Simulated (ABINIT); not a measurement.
# KBr (Pm-3m): G0W0 in ABINIT against the screening cutoff in the self-energy

How does the gap of KBr (Pm-3m) converge in the screening cutoff in the self-energy?

Method: LDA and many-body steps on it, plane waves, in ABINIT 10.8.3.

Most raw output is cut from this account.

## Step 1: The starting structure

It takes space group Pm-3m (No. 221, cubic). The conventional cell has a = 4.043 Å, b = 4.043 Å, c = 4.043 Å, α = 90.00°, β = 90.00°, γ = 90.00°. K has 8 Br at 3.50 Å nearest. Nearest to Br lie 8 K at 3.50 Å. Farther neighbours and most contacts between anions are not listed.

The cell and positions are those that the Materials Project relaxed with its own functionals (PBE, PBE+U or r2SCAN), kept fixed. This is not the form that KBr usually takes at ambient conditions.

## Step 2: Screening, 2×2×2 mesh, 115 bands, screening to 176.9 eV

This step: ABINIT 10.8.3; RPA screening on LDA, plane waves, norm-conserving pseudopotentials.

The RPA dielectric matrix is built and inverted for each q.

Input file run.abi:

```
acell 3*1.0 Angstrom
rprim 
  4.043499000000 0.000000000000 0.000000000000
  0.000000000000 4.043499000000 0.000000000000
  0.000000000000 0.000000000000 4.043499000000
ntypat 2
znucl 19 35
natom 2
typat 1 2
xred 
  0.000000000000 0.000000000000 0.000000000000
  0.500000000000 0.500000000000 0.500000000000
pp_dirpath "pseudos"
pseudos "K.upf, Br.upf"
ecut 32
ngkpt 2 2 2
nshiftk 1
shiftk 0 0 0
kptopt 1
chksymbreak 0
istwfk *1
occopt 1
irdwfk 1
optdriver 3
nband 115
ecuteps 6.5
inclvkb 2
awtr 1
symchi 1
indata_prefix "in"
outdata_prefix "out"
tmpdata_prefix "tmp"
```

Launch:

```sh
OMP_NUM_THREADS=1 mpirun -n 4 abinit run.abi > log
```

Wall time 5 s (4 MPI ranks of Arm Neoverse V2, shared host); peak memory 0.57 GiB; 20 s of CPU time.

Numbers from this step:

| Property | Result |
| --- | --- |
| ε∞ with local fields, on this mesh, along the program's q direction | 3.768 |
| the same without local fields | 4.422 |
| plasma frequency | 18.27 eV |
| plane waves in the screening matrix | 365 |

Local fields lower ε∞ by 15 %. On a Γ-centred mesh this coarse the value itself is usually too large, while a short band sum pulls it down.

## Step 3: 0.7 Ha

This step: G0W0 on LDA, plane waves, norm-conserving pseudopotentials.

Changes to run.abi since step 2:

```diff
@@ -23,8 +23,17 @@
 irdwfk 1
-optdriver 3
+optdriver 4
 nband 115
-ecuteps 6.5
-inclvkb 2
-awtr 1
-symchi 1
+gwcalctyp 0
+ecutsigx 32
+symsigma 1
+nkptgw 2
+kptgw 
+  0.5000000000 0.5000000000 0.0000000000
+  0.0000000000 0.0000000000 0.0000000000
+bdgw 
+  6 10
+  6 11
+ecuteps 0.7
+irdscr 1
+ppmodel 1
 indata_prefix "in"
```

Run time: 2.4 s. Hardware: 4 MPI ranks; peak memory 0.13 GiB; 9.3 s of CPU time.

Numbers from this step:

* G0W0 gap on the points computed: 5.753 eV
* starting gap on the mesh: 3.473 eV
* k of the valence top: 0.5, 0.5, 0
* k of the conduction bottom: 0, 0, 0
* Z at the valence top: 0.831
* Z at the conduction bottom: 0.849
* least direct G0W0 gap on the computed points: 6.056 eV

## Step 4: 1.3 Ha

Changes to run.abi since step 3:

```diff
@@ -35,3 +35,3 @@
   6 11
-ecuteps 0.7
+ecuteps 1.3
 irdscr 1
```

Elapsed: 2.4 s, on 4 MPI ranks; peak memory 0.13 GiB.

This step gave:

| Property | Result |
| --- | --- |
| G0W0 gap on the points computed | 5.639 eV |
| starting gap on the mesh | 3.473 eV |
| k of the valence top | 0.5, 0.5, 0 |
| k of the conduction bottom | 0, 0, 0 |
| Z at the valence top | 0.822 |
| Z at the conduction bottom | 0.846 |
| least direct G0W0 gap on the computed points | 5.946 eV |

## Step 5: 2.3 Ha

The self-energy is evaluated for the states that the input lists, and the levels follow from it, in one-shot runs by the linearised quasiparticle equation.

Changes to run.abi since step 4:

```diff
@@ -35,3 +35,3 @@
   6 11
-ecuteps 1.3
+ecuteps 2.3
 irdscr 1
```

It took 2.7 s on 4 MPI ranks; peak memory 0.13 GiB; 10 s of CPU time.

This step gave:

| Quantity | Value |
| --- | --- |
| G0W0 gap on the points computed | 5.76 eV |
| starting gap on the mesh | 3.473 eV |
| k of the valence top | 0.5, 0.5, 0 |
| k of the conduction bottom | 0, 0, 0 |
| least direct G0W0 gap on the computed points | 6.05 eV |

The gap on the mesh goes from 3.47 eV to 5.76 eV, a correction of +2.29 eV.

## Step 6: 3.2 Ha

Changes to run.abi since step 5:

```diff
@@ -35,3 +35,3 @@
   6 11
-ecuteps 2.3
+ecuteps 3.2
 irdscr 1
```

It took 3.2 s on 4 MPI ranks; peak memory 0.49 GiB.

Numbers from this step:

```
G0W0 gap on the points computed              : 5.831 eV
starting gap on the mesh                     : 3.473 eV
k of the valence top                         : 0.5, 0.5, 0
k of the conduction bottom                   : 0, 0, 0
least direct G0W0 gap on the computed points : 6.117 eV
```

Against the run before, the gap moves by +0.071 eV.

## Step 7: 4.9 Ha

Changes to run.abi since step 6:

```diff
@@ -35,3 +35,3 @@
   6 11
-ecuteps 3.2
+ecuteps 4.9
 irdscr 1
```

Elapsed: 6 s, on 4 MPI ranks; peak memory 0.52 GiB.

Numbers from this step:

| Quantity | Value |
| --- | --- |
| G0W0 gap on the points computed | 5.904 eV |
| starting gap on the mesh | 3.473 eV |
| k of the valence top | 0.5, 0.5, 0 |
| k of the conduction bottom | 0, 0, 0 |
| least direct G0W0 gap on the computed points | 6.188 eV |

Against the run before, the gap moves by +0.073 eV.

## Step 8: 6.5 Ha

Changes to run.abi since step 7:

```diff
@@ -35,3 +35,3 @@
   6 11
-ecuteps 4.9
+ecuteps 6.5
 irdscr 1
```

The job ended after 10 s (4 MPI ranks; peak memory 0.72 GiB).

This step gave:

```yaml
g0w0_gap_on_the_points_computed: 5.911 eV
starting_gap_on_the_mesh: 3.473 eV
k_of_the_valence_top: 0.5, 0.5, 0
k_of_the_conduction_bottom: 0, 0, 0
least_direct_g0w0_gap_on_the_computed_points: 6.195 eV
```

Against the run before, the gap moves by +0.007 eV.

## Step 9: The runs together

Times are wall times on 4 MPI ranks of Arm Neoverse V2, shared host, good to a factor of about two. A run's time includes the screening step that it read.

```
   run   mesh  bands  screening cutoff (eV)  DFT gap (eV)  gap on the mesh (eV)  direct (eV)  ε∞ used   time
0.7 Ha  2×2×2    115                     19         3.473                 5.753        6.056     3.77  7.5 s
1.3 Ha  2×2×2    115                   35.4         3.473                 5.639        5.946     3.77  7.5 s
2.3 Ha  2×2×2    115                   62.6         3.473                 5.760        6.050     3.77  7.7 s
3.2 Ha  2×2×2    115                   87.1         3.473                 5.831        6.117     3.77  8.2 s
4.9 Ha  2×2×2    115                  133.3         3.473                 5.904        6.188     3.77   11 s
6.5 Ha  2×2×2    115                  176.9         3.473                 5.911        6.195     3.77   15 s
```

## Step 10: What came out

* 0.7 Ha: 5.753 eV
* 1.3 Ha: 5.639 eV
* 2.3 Ha: 5.760 eV
* 3.2 Ha: 5.831 eV
* 4.9 Ha: 5.904 eV
* 6.5 Ha: 5.911 eV
* known limits: not at the basis limit; no spin-orbit coupling; coarse k mesh

What this shows: The setting moved: screening cutoff in the self-energy. From 0.7 Ha to 6.5 Ha the gap moves by +0.16 eV, for 2.1 times the time, not steadily: it passes through 5.64 eV. It holds to 0.03 eV from 4.9 Ha on. Bands and screening cutoff are coupled, so a series along one setting does not show full convergence. Bands and cutoff are finite, so the gap is not at the basis limit. The miss can reach some tenths of an eV and take either sign; the mesh is an error of its own. In the G0W0 runs levels were corrected at 2 k points alone, so a gap called «on the mesh» is the least over those, and an edge elsewhere would be missed. The 2×2×2 mesh is coarse for this cell, which bears on the long-range parts of exchange and screening. The many-body steps are scalar-relativistic: spin-orbit coupling is not in them.

[Paths, hosts, dates, memory and timing lines, banners, echoed tables and standing remarks are left out of the program output.]

[Logs are printed without paths, hosts, clocks, repeated set-up lines and the standing remarks that a program may print on its own settings, such as how far it seeks lower states.]

[Runs of the session that timed out or met a known fault of the program may be left out.]

[Hosts, paths, dates, database ids (printed as entryN), source tags and the programs' standing remarks are cut or masked in the printed files.]

[G0W0 gaps are taken among the corrected bands and points alone; a level outside them can change the order at an edge.]

[Where the unnamed code stands beside ABINIT at settings called matched, ABINIT's density can come from a denser mesh and the files from another edition; pairs whose starting gaps differed by over 0.03 eV were left out, so agreement reads better than it is.]
